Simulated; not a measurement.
## The complex V_S-Sb_Al in SrAl2S4 (Cccm) at charge −1

One charge state (−1) of a complex in SrAl2S4 (Cccm), run in a cell of 56 host atoms with 1 site emptied and Sb put on another atom's site.

Method: plane-wave PAW DFT, PBEsol; relaxation and single points of a defect supercell at fixed charge in a uniform background.

**1. Starting point**

The cell holds 55 atoms: 8 Sr, 15 Al, 1 Sb and 31 S. Its edges and angles: a = 14.695 Å, b = 11.978 Å, c = 11.937 Å, α = 75.8°, β = 52.2°, γ = 52.0°. It derives from SrAl2S4 (space group Cccm). Nearest the centre at fractional (0.400, 0.519, 0.855): Sb14 at 1.12 Å, Al12 at 2.37 Å, S48 at 2.66 Å, S30 at 2.88 Å, S25 at 2.97 Å, Sr6 at 3.27 Å, S49 at 3.46 Å, S32 at 3.62 Å. The cell carries charge −1.

Screening for the image-charge correction: ε∞ = (5.15, 4.65, 4.64), ε0 = (9.32, 8.46, 7.92), computed on the host (DFPT, PBEsol).

The cell's shortest repeat is 11.8 Å.

The total moment is held at 1 μB.

**2. Relaxing the atoms, PBEsol**

The atoms start from small random displacements. Forces are taken at one point at (¼, ¼, ¼). The cell holds 1 electron more than the neutral one, with a uniform background that keeps it neutral on the whole. The electron count is odd, so at least one spin is unpaired; this run locks the moment at 1 μB.

qm1_M1.relax/input.yaml

```yaml
crystal:
  lattice:
    - [0.0, 10.36681651, 10.41477529]
    - [5.9170856, 0.0, 10.41477529]
    - [5.9170856, 10.36681651, 0.0]
  atoms:
    - { symbol: Sr, position: [0.375, 0.875, 0.125] }
    - { symbol: Sr, position: [0.375, 0.875, 0.625] }
    - { symbol: Sr, position: [0.875, 0.375, 0.125] }
    - { symbol: Sr, position: [0.875, 0.375, 0.625] }
    - { symbol: Sr, position: [0.125, 0.625, 0.375] }
    - { symbol: Sr, position: [0.125, 0.625, 0.875] }
    - { symbol: Sr, position: [0.625, 0.125, 0.375] }
    - { symbol: Sr, position: [0.625, 0.125, 0.875] }
    - { symbol: Al, position: [0.11860937, 0.88139063, 0.11981371] }
    - { symbol: Al, position: [0.11860937, 0.88139063, 0.61981371] }
    - { symbol: Al, position: [0.61860937, 0.38139063, 0.11981371] }
    - { symbol: Al, position: [0.61860937, 0.38139063, 0.61981371] }
    - { symbol: Al, position: [0.38139063, 0.61860937, 0.38018629] }
    - { symbol: Sb, position: [0.38139063, 0.61860937, 0.88018629] }
    - { symbol: Al, position: [0.88139063, 0.11860937, 0.38018629] }
    - { symbol: Al, position: [0.88139063, 0.11860937, 0.88018629] }
    - { symbol: Al, position: [0.36981371, 0.13018629, 0.36860937] }
    - { symbol: Al, position: [0.36981371, 0.13018629, 0.86860937] }
    - { symbol: Al, position: [0.86981371, 0.63018629, 0.36860937] }
    - { symbol: Al, position: [0.86981371, 0.63018629, 0.86860937] }
    - { symbol: Al, position: [0.13018629, 0.36981371, 0.13139063] }
    - { symbol: Al, position: [0.13018629, 0.36981371, 0.63139063] }
    - { symbol: Al, position: [0.63018629, 0.86981371, 0.13139063] }
    - { symbol: Al, position: [0.63018629, 0.86981371, 0.63139063] }
    - { symbol: S, position: [0.32363617, 0.67636383, 0.09106716] }
    - { symbol: S, position: [0.32363617, 0.67636383, 0.59106716] }
    - { symbol: S, position: [0.82363617, 0.17636383, 0.09106716] }
    - { symbol: S, position: [0.82363617, 0.17636383, 0.59106716] }
    - { symbol: S, position: [0.17636383, 0.82363617, 0.40893284] }
    - { symbol: S, position: [0.17636383, 0.82363617, 0.90893284] }
    - { symbol: S, position: [0.67636383, 0.32363617, 0.40893284] }
    - { symbol: S, position: [0.67636383, 0.32363617, 0.90893284] }
    - { symbol: S, position: [0.34106716, 0.15893284, 0.07363617] }
    - { symbol: S, position: [0.34106716, 0.15893284, 0.57363617] }
    - { symbol: S, position: [0.84106716, 0.65893284, 0.07363617] }
    - { symbol: S, position: [0.84106716, 0.65893284, 0.57363617] }
    - { symbol: S, position: [0.15893284, 0.34106716, 0.42636383] }
    - { symbol: S, position: [0.15893284, 0.34106716, 0.92636383] }
    - { symbol: S, position: [0.65893284, 0.84106716, 0.42636383] }
    - { symbol: S, position: [0.65893284, 0.84106716, 0.92636383] }
    - { symbol: S, position: [0.41743095, 0.91743095, 0.33256905] }
    - { symbol: S, position: [0.41743095, 0.91743095, 0.83256905] }
    - { symbol: S, position: [0.91743095, 0.41743095, 0.33256905] }
    - { symbol: S, position: [0.91743095, 0.41743095, 0.83256905] }
    - { symbol: S, position: [0.08256905, 0.08256905, 0.16743095] }
    - { symbol: S, position: [0.08256905, 0.08256905, 0.66743095] }
    - { symbol: S, position: [0.58256905, 0.58256905, 0.16743095] }
    - { symbol: S, position: [0.58256905, 0.58256905, 0.66743095] }
    - { symbol: S, position: [0.08256905, 0.58256905, 0.16743095] }
    - { symbol: S, position: [0.08256905, 0.58256905, 0.66743095] }
    - { symbol: S, position: [0.58256905, 0.08256905, 0.16743095] }
    - { symbol: S, position: [0.58256905, 0.08256905, 0.66743095] }
    - { symbol: S, position: [0.41743095, 0.41743095, 0.33256905] }
    - { symbol: S, position: [0.91743095, 0.91743095, 0.33256905] }
    - { symbol: S, position: [0.91743095, 0.91743095, 0.83256905] }
  host:
    repeats: [1, 1, 1]
    atoms:
      - { symbol: Sr, position: [0.375, 0.875, 0.125] }
      - { symbol: Sr, position: [0.375, 0.875, 0.625] }
      # ... 54 more atoms of the perfect host
total_charge: -1
basis:
  ecutwfc: 420
  xc_grid: 2
hamiltonian:
  xc: pbesol
kpoints:
  mp_grid: { grid: [1, 1, 1], shift: [0.25, 0.25, 0.25] }
magnetization:
  spin_polarized: true
  initial_magnetization: 1
  spin_locking: { lock_magnetization: hard }
scf:
  occupations: { method: fixed }
  max_iter: 80
output:
  forces: true
  charged_corrections:
    epsilon: [5.15, 4.65, 4.64]
    static_epsilon: [9.32, 8.46, 7.92]
    defect_position: [0.40014, 0.519295, 0.855177]
relax:
  f_tol: 0.03
  max_steps: 80
  random_displacement: { seed: 7950 }
checkpoint:
  write: "../qm1_M1.relax.run"
  compress: false
  write_wavefunctions: true
  write_every: 100000
```

Started as:

```console
dft run input.yaml --threads 4 --pin off --max-ram 6594MiB --backend cpu --events-out ev --progress --plain --runs-dir out
```

Numbers of over 12 decimals in the logs are rounded to 6 here.

The program printed:

```text
[... repeated set-up lines and file paths are left out, and long positions are rounded to six places ...]
Engine: dft, aarch64-unknown-linux-gnu
Pseudopotentials: kind: paw
Pseudopotential: Sr, paw, valence charge 10, recommended cutoff 420 eV (normal), Sr.paw
Pseudopotential: Al, paw, valence charge 3, recommended cutoff 420 eV (normal), Al.paw
Pseudopotential: Sb, paw, valence charge 15, recommended cutoff 420 eV (normal), Sb.paw
Pseudopotential: S, paw, valence charge 6, recommended cutoff 420 eV (normal), S.paw
Functional definition: PBEsol
  exchange = pbesol_x
  correlation = pbesol_c
Crystal: 55 atoms, lattice volume = 1277.713 Å³
Basis set: ecut = 420 eV, 24919 PW (Γ), exchange–correlation on 200×162×160 points (8 copies of the dense FFT grid, shifted against one another)
Bands: 219, of which v1, the nominal top of the filled ones, is band 164 counted from 1 (163 counted from 0)
Symmetry: 1 space group operations
k-points: 1
Non-local potential: Sr, projectors of the file, l = 0: 3, l = 1: 2, l = 2: 2
Non-local potential: Al, projectors of the file, l = 0: 2, l = 1: 2, l = 2: 1
Non-local potential: Sb, projectors of the file, l = 0: 2, l = 1: 2, l = 2: 2, l = 3: 2
Non-local potential: S, projectors of the file, l = 0: 2, l = 1: 2, l = 2: 2
PAW form: soft (Blöchl's): semilocal exchange-correlation on the pseudo side does not see the compensation charge
PAW frozen core: Sr, regenerated for the run's functional, and the local potential with it (the file was generated under x = pbe(κ = 0.804, μ = 0.219515), c = pbe(β = 0.066725))
PAW frozen core: Al, regenerated for the run's functional, and the local potential with it (the file was generated under x = pbe(κ = 0.804, μ = 0.219515), c = pbe(β = 0.066725))
PAW frozen core: Sb, regenerated for the run's functional, and the local potential with it (the file was generated under x = pbe(κ = 0.804, μ = 0.219515), c = pbe(β = 0.066725))
PAW frozen core: S, regenerated for the run's functional, and the local potential with it (the file was generated under x = pbe(κ = 0.804, μ = 0.219515), c = pbe(β = 0.066725))
PAW one-centre angular grid: Sr, 110 points (default); XC on 64 Gauss nodes
PAW one-centre angular grid: Al, 110 points (default); XC on 64 Gauss nodes
PAW one-centre angular grid: Sb, 590 points (default); XC on 64 Gauss nodes
PAW one-centre angular grid: S, 110 points (default); XC on 64 Gauss nodes
Initial density: superposition of atomic densities (chi_scale 0.1, normalization cell, long waves kept (reshape's long-wave potential 0.08 eV rms))
Starting moments: Σ|m| = 1 μB on 55 of 55 sites
Initial wavefunctions: pseudopotential atomic-orbital guess
Functional: x = pbesol(κ = 0.804, μ = 0.123457), c = pbesol(β = 0.046)
SCF iter   1: F=—  HF=-69722.403783 eV  |F-HF|=—  |Δ(HF+E_count)|=         —  Δρ=1.81e-2 (↑1.80e-2 ↓1.81e-2)  dr2=3.04e1  dr2_m=7.77e-3  M=1.000 μB ∫|m|=1.002 μB  β_m=0.30  ethr=3.10e-3  ⟨swp⟩=8.0  Hψ=1600  notcnv=0  defer=102
preconditioner: auto → Resta (q_TF=auto, 2.174 Å⁻¹)  ε∞=4.0  [insulator: Δε(μ)=0.187 eV  Ē_g=9.601 eV  n_scr=192 (ndim 8)  ℏωp=16.5 eV  f_vac=0.000  ε∞_Penn≈4.0]
spin=Collinear: Resta preconditioning applied to the charge; magnetization (m = ρ↑ − ρ↓) channel mixes plain (no charge-response kernel on spin).
SCF iter   2: F=—  HF=-69716.761818 eV  |F-HF|=—  |Δ(HF+E_count)|=    5.64e0  Δρ=1.28e-2 (↑1.27e-2 ↓1.28e-2)  dr2=1.47e1  dr2_m=3.59e-3  M=1.000 μB ∫|m|=1.004 μB  β_m=0.64  ethr=3.10e-3  ⟨swp⟩=5.0  Hψ=800  notcnv=0  defer=103
SCF iter   3: F=—  HF=-69711.507577 eV  |F-HF|=—  |Δ(HF+E_count)|=    5.25e0  Δρ=2.69e-3 (↑2.69e-3 ↓2.39e-3)  dr2=5.10e-1  dr2_m=5.90e-3  M=1.000 μB ∫|m|=1.056 μB  β_m=0.75  ethr=3.10e-3  ⟨swp⟩=5.0  Hψ=953  notcnv=0  defer=101
SCF iter   4: F=—  HF=-69711.498593 eV  |F-HF|=—  |Δ(HF+E_count)|=   8.98e-3  Δρ=8.38e-4 (↑8.38e-4 ↓8.19e-4)  dr2=6.07e-2  dr2_m=1.55e-4  M=1.000 μB ∫|m|=1.065 μB  β_m=0.82  ethr=1.56e-4  ⟨swp⟩=4.0  Hψ=604  notcnv=0  defer=107
SCF iter   5: F=—  HF=-69711.514694 eV  |F-HF|=—  |Δ(HF+E_count)|=   1.61e-2  Δρ=2.95e-4 (↑2.95e-4 ↓2.74e-4)  dr2=1.31e-2  dr2_m=2.24e-5  M=1.000 μB ∫|m|=1.069 μB  β_m=0.86  ethr=1.86e-5  ⟨swp⟩=4.0  Hψ=601  notcnv=0  defer=107
SCF iter   6: F=—  HF=-69711.521943 eV  |F-HF|=—  |Δ(HF+E_count)|=   7.25e-3  Δρ=1.21e-4 (↑1.21e-4 ↓1.13e-4)  dr2=1.91e-3  dr2_m=4.62e-6  M=1.000 μB ∫|m|=1.071 μB  β_m=0.93  ethr=4.00e-6  ⟨swp⟩=4.0  Hψ=713  notcnv=0  defer=107
SCF iter   7: F=—  HF=-69711.524640 eV  |F-HF|=—  |Δ(HF+E_count)|=   2.70e-3  Δρ=5.72e-5 (↑5.72e-5 ↓4.08e-5)  dr2=3.83e-4  dr2_m=3.26e-6  M=1.000 μB ∫|m|=1.072 μB  β_m=0.94  ethr=5.84e-7  ⟨swp⟩=3.0  Hψ=664  notcnv=0  defer=107
SCF iter   8: F=—  HF=-69711.524998 eV  |F-HF|=—  |Δ(HF+E_count)|=   3.58e-4  Δρ=1.83e-5 (↑1.83e-5 ↓1.74e-5)  dr2=4.01e-5  dr2_m=8.27e-8  M=1.000 μB ∫|m|=1.072 μB  β_m=0.97  ethr=1.17e-7  ⟨swp⟩=3.5  Hψ=710  notcnv=0  defer=107
SCF iter   9: F=—  HF=-69711.525042 eV  |F-HF|=—  |Δ(HF+E_count)|=   4.42e-5  Δρ=9.28e-6 (↑9.28e-6 ↓6.66e-6)  dr2=9.14e-6  dr2_m=9.23e-8  M=1.000 μB ∫|m|=1.071 μB  β_m=0.92  ethr=6.88e-9  ⟨swp⟩=6.0  Hψ=1298  notcnv=0
SCF iter  10: F=-69711.525044 eV  HF=-69711.525044 eV  |F-HF|=9.84e-8  |Δ(HF+E_count)|=   2.41e-6  Δρ=2.59e-6 (↑2.59e-6 ↓2.35e-6)  dr2=6.52e-7  dr2_m=5.71e-9  M=1.000 μB ∫|m|=1.071 μB  ethr=2.80e-9  ⟨swp⟩=5.0  Hψ=1093  notcnv=0
SCF 1 converged in 10 iterations: F = -69711.525044 eV  dr2 = 6.52e-7
  greatest PAW one-centre occupation: 0.998 electrons in one spin orbital (limit 2), on the Sb atom at site 13 (counted from 0), in its partial waves of l = 2
relax step   1: F+E_penalty+E_count = -69711.52504437 eV  Δ(F+E_penalty+E_count) = +0.000e0 eV  max|allowed force component| = 4.417e0 eV/Å  Δτ_max = 0.0000 Å  (10 SCF iters, dr2 threshold 2.25e-5 eV, accepted)
[... the SCF cycles and remarks between the steps are left out from here to the last step ...]
relax step   2: F+E_penalty+E_count = -69714.21338318 eV  Δ(F+E_penalty+E_count) = -2.688e0 eV  max|allowed force component| = 2.581e0 eV/Å  Δτ_max = 0.1938 Å  (7 SCF iters, dr2 threshold 1.00e-4 eV, accepted)
relax step   3: F+E_penalty+E_count = -69715.09015432 eV  Δ(F+E_penalty+E_count) = -8.768e-1 eV  max|allowed force component| = 1.491e0 eV/Å  Δτ_max = 0.1948 Å  (6 SCF iters, dr2 threshold 1.00e-4 eV, accepted)
relax step   4: F+E_penalty+E_count = -69715.55402921 eV  Δ(F+E_penalty+E_count) = -4.639e-1 eV  max|allowed force component| = 6.031e-1 eV/Å  Δτ_max = 0.1948 Å  (6 SCF iters, dr2 threshold 1.00e-4 eV, accepted)
relax step   5: F+E_penalty+E_count = -69715.84741351 eV  Δ(F+E_penalty+E_count) = -2.934e-1 eV  max|allowed force component| = 5.530e-1 eV/Å  Δτ_max = 0.1950 Å  (6 SCF iters, dr2 threshold 5.95e-5 eV, accepted)
relax step   6: F+E_penalty+E_count = -69716.03581134 eV  Δ(F+E_penalty+E_count) = -1.884e-1 eV  max|allowed force component| = 4.299e-1 eV/Å  Δτ_max = 0.2000 Å  (6 SCF iters, dr2 threshold 5.01e-5 eV, accepted)
relax step   7: F+E_penalty+E_count = -69716.19063127 eV  Δ(F+E_penalty+E_count) = -1.548e-1 eV  max|allowed force component| = 4.557e-1 eV/Å  Δτ_max = 0.2000 Å  (6 SCF iters, dr2 threshold 1.00e-4 eV, accepted)
relax step   8: F+E_penalty+E_count = -69716.28045414 eV  Δ(F+E_penalty+E_count) = -8.982e-2 eV  max|allowed force component| = 1.923e-1 eV/Å  Δτ_max = 0.2000 Å  (6 SCF iters, dr2 threshold 1.00e-4 eV, accepted)
relax step   9: F+E_penalty+E_count = -69716.32314659 eV  Δ(F+E_penalty+E_count) = -4.269e-2 eV  max|allowed force component| = 1.167e-1 eV/Å  Δτ_max = 0.0794 Å  (6 SCF iters, dr2 threshold 6.58e-6 eV, accepted)
relax step  10: F+E_penalty+E_count = -69716.32876044 eV  Δ(F+E_penalty+E_count) = -5.614e-3 eV  max|allowed force component| = 3.024e-1 eV/Å  Δτ_max = 0.2000 Å  (7 SCF iters, dr2 threshold 2.42e-6 eV, accepted)
relax step  11: F+E_penalty+E_count = -69716.34578159 eV  Δ(F+E_penalty+E_count) = -1.702e-2 eV  max|allowed force component| = 1.230e-1 eV/Å  Δτ_max = 0.0844 Å  (4 SCF iters, dr2 threshold 3.37e-5 eV, accepted)
relax step  12: F+E_penalty+E_count = -69716.34826434 eV  Δ(F+E_penalty+E_count) = -2.483e-3 eV  max|allowed force component| = 5.203e-2 eV/Å  Δτ_max = 0.0130 Å  (5 SCF iters, dr2 threshold 2.51e-6 eV, accepted)
SCF iter   1: F=—  HF=-69716.348277 eV  |F-HF|=—  |Δ(HF+E_count)|=         —  Δρ=1.29e-4 (↑1.19e-4 ↓1.29e-4)  dr2=1.12e-3  dr2_m=8.26e-6  M=1.000 μB ∫|m|=1.072 μB  β_m=0.30  ethr=3.32e-6  ⟨swp⟩=5.5  Hψ=815  notcnv=0  defer=107
SCF iter   2: F=—  HF=-69716.348158 eV  |F-HF|=—  |Δ(HF+E_count)|=   1.19e-4  Δρ=9.09e-5 (↑8.44e-5 ↓9.09e-5)  dr2=4.98e-4  dr2_m=4.17e-6  M=1.000 μB ∫|m|=1.072 μB  β_m=0.60  ethr=3.44e-7  ⟨swp⟩=2.0  Hψ=458  notcnv=0  defer=107
SCF iter   3: F=—  HF=-69716.348045 eV  |F-HF|=—  |Δ(HF+E_count)|=   1.13e-4  Δρ=1.65e-5 (↑1.60e-5 ↓1.65e-5)  dr2=1.28e-5  dr2_m=1.90e-7  M=1.000 μB ∫|m|=1.072 μB  β_m=0.68  ethr=1.52e-7  ⟨swp⟩=2.0  Hψ=629  notcnv=0  defer=96
SCF iter   4: F=—  HF=-69716.349074 eV  |F-HF|=—  |Δ(HF+E_count)|=   1.03e-3  Δρ=4.64e-6 (↑4.43e-6 ↓4.64e-6)  dr2=1.31e-6  dr2_m=1.56e-8  M=1.000 μB ∫|m|=1.072 μB  β_m=0.75  ethr=3.90e-9  ⟨swp⟩=2.0  Hψ=643  notcnv=0  defer=96
SCF iter   5: F=—  HF=-69716.349074 eV  |F-HF|=—  |Δ(HF+E_count)|=   1.70e-7  Δρ=1.34e-6 (↑1.33e-6 ↓1.34e-6)  dr2=1.43e-7  dr2_m=1.36e-9  M=1.000 μB ∫|m|=1.072 μB  β_m=0.80  ethr=4.02e-10  ⟨swp⟩=2.0  Hψ=627  notcnv=0  defer=96
SCF iter   6: F=-69716.349074 eV  HF=-69716.349074 eV  |F-HF|=7.38e-9  |Δ(HF+E_count)|=   4.10e-8  Δρ=4.64e-7 (↑4.58e-7 ↓4.64e-7)  dr2=1.80e-8  dr2_m=9.85e-11  M=1.000 μB ∫|m|=1.072 μB  ethr=3.06e-11  ⟨swp⟩=4.5  Hψ=1292  notcnv=0
SCF 13 converged in 6 iterations: F = -69716.349074 eV  dr2 = 1.80e-8
relax step  13: F+E_penalty+E_count = -69716.34907423 eV  Δ(F+E_penalty+E_count) = -8.099e-4 eV  max|allowed force component| = 1.214e-2 eV/Å  Δτ_max = 0.0131 Å  (6 SCF iters, accepted)
NSCF: frozen V_eff on 1 k-points
the band table was solved once a step of the walk had ended and its energy, with any forces and stress, was formed, with the checks that follow a solve (2399 applications of the Hamiltonian). They found nothing against the state; [...]
SCF converged after 6 iterations
Stability checked in part: among states of this total moment the steps that led to this state did not find it unstable. No probe was made; neither looks for a lower state of another moment (fixed_total_moment; see scf.lower_state_search)
Magnetization: 1.0000 μB (164.0000 up, 163.0000 down)
Absolute magnetization: 1.0763 μB (∫|ρ↑−ρ↓|, with the PAW one-centre terms)
Spin contamination: 0.0029 ħ² per cell (⟨S²⟩ above its minimum at these occupations)
Per-site moments (μB) at R_I (Å): [(0.00661232, 1.254238), (2.734583004068893e-5, 1.233235), (0.00214592, 1.233677), [... 52 left out ...]
Free energy (F): -69716.349074 eV
Harris-Foulkes:  -69716.349074 eV  (|F-HF|=7.38e-9)
Internal energy: -69716.349074 eV  (E = F + TS)
E sigma→0 (E₀):  -69716.349074 eV
Fermi energy:    6.155671 (↑ 6.155671, ↓ 5.755755) eV
--- Per-component energies (eV) ---
  E_band       = -1185.303741
  E_kinetic    = 5870.851819
  E_local      = -12297.449885  (includes V_loc(G=0)·N_el)
  E_nonlocal   = 3030.143835
  E_hartree    = 3910.852061
  E_xc         = -5110.557173
  E_vxc        = -4572.271300  (∫ρ·V_xc dr)
  E_paw        = -50588.704739  (= ΣΔE_a)
  E_vpaw       = -1038.281870  (= ΣTr[D̂ρ^β])
  E_aug_tail   = -0.000001  (compensation charges beyond the density's cutoff)
  E_ewald      = -14535.099141
  E_core_change = 3.614150  (= ΣΔE_core)
  E_smearing   = -0.000000  (= −TS)
  E_closure    = -0.000000  (closes the sum)
  E_deformation_potential = -12.261675  (in the stress; not in F)
  Σ components = -69716.349074   (vs F -69716.349074, Δ=0.00e0)
--- Forces (eV/Å), atoms counted from 1 ---
  atom   1  Sr     0.00149616     0.00139973     0.00368858
  atom   2  Sr    -0.00134074    -0.00248241     0.00285122
  [... 3 atoms left out ...]
  atom   6  Sr    -0.00223415    -0.00108227    -0.00101529
  [... 1 atom left out ...]
  atom   8  Sr     0.00106674     0.00086630     0.00102309
  [... 3 atoms left out ...]
  atom  12  Al     0.00351768    -0.00639349     0.00300697
  [... 1 atom left out ...]
  atom  14  Sb     0.01178760     0.00225760    -0.00719486
  [... 10 atoms left out ...]
  atom  25  S     -0.00429289    -0.00527292    -0.00124056
  atom  26  S     -0.00238238    -0.00207998    -0.00036310
  [... 3 atoms left out ...]
  atom  30  S      0.00032234     0.00542445     0.00023691
  [... 1 atom left out ...]
  atom  32  S     -0.00933589     0.00053493     0.00036910
  [... 15 atoms left out ...]
  atom  48  S     -0.00716029     0.00266662     0.00869941
  atom  49  S     -0.00142230    -0.00046071     0.00040947
  [... 6 atoms left out ...]
  max |Σ_I F_I| component: 2.14e-5 eV/Å
--- Charged-cell corrections in eV (Makov–Payne, q = -1.000 e, ε = [9.320, 8.460, 7.920]) ---
  F (periodic)     = -69716.349074  (uncorrected; the corrections below are reported, never added to it)
  E_corr1          = +0.223219  (monopole, q²α_M/2ε̄L, of the cell on which ε is isotropic)
  F Makov-Payne    = -69716.125855  (F + E_corr1; no measured alignment; for a localised charge, not one spread in a band: unchecked)
  no potential alignment in this run, which stands beside a crystal: run the host's input off dft write-host-input, and read the two finished runs by dft place-levels (neither reads a slab, a wire or a sheet, whose cell leaves a vacuum)
--- Band table (eV) ---
  k-point 0 ↑: bands = ["-29.1453", "-29.1115", "-29.0974", "-29.0698", [... 211 left out ...] "10.6613", "10.6791", "10.7402", "10.7809"]
  k-point 0 ↓: bands = ["-29.1440", "-29.1075", "-29.0973", "-29.0686", [... 211 left out ...] "10.6804", "10.6942", "10.7572", "10.7892"]
--- Relaxed structure (13 steps of the walk, 13 accepted, 0 SCFs on fresh bases) ---
  F+E_penalty+E_count = -69716.34907423 eV   max|allowed force component| = 1.214e-2 eV/Å
  atoms:
    - { symbol: Sr, position: [0.372122, 0.874068, 0.120667] }
    - { symbol: Sr, position: [0.369598, 0.869023, 0.635736] }
    [... 3 atoms left out ...]
    - { symbol: Sr, position: [0.112456, 0.649259, 0.880988] }
    [... 1 atom left out ...]
    - { symbol: Sr, position: [0.634951, 0.127662, 0.872087] }
    [... 3 atoms left out ...]
    - { symbol: Al, position: [0.639505, 0.359414, 0.617519] }
    [... 1 atom left out ...]
    - { symbol: Sb, position: [0.394047, 0.508549, 0.882082] }
    [... 10 atoms left out ...]
    - { symbol: S, position: [0.311336, 0.685581, 0.084461] }
    - { symbol: S, position: [0.324327, 0.674805, 0.586454] }
    [... 3 atoms left out ...]
    - { symbol: S, position: [0.122379, 0.882091, 0.910844] }
    [... 1 atom left out ...]
    - { symbol: S, position: [0.706367, 0.298518, 0.900933] }
    [... 15 atoms left out ...]
    - { symbol: S, position: [0.565476, 0.573416, 0.692363] }
    - { symbol: S, position: [0.078219, 0.586267, 0.170029] }
    [... 6 atoms left out ...]
```

Elapsed: 4.4 min, on 4 threads of Arm Neoverse V2, shared host; peak memory 3.2 GiB.

(Part 1 of 2 ends here.)

[Logs are printed without paths, hosts, clocks, repeated set-up lines and the standing remarks that a program may print on its own settings, such as how far it seeks lower states.]

[Hosts, paths, dates, database ids (printed as entryN), source tags and the programs' standing remarks are cut or masked in the printed files.]

[A defect's name tells the site on which it was built; relaxed atoms can leave that site.]

[For some hosts the program warned that the k-mesh of the response run may be too coarse for force constants and the static dielectric constant; such warnings are not shown here.]
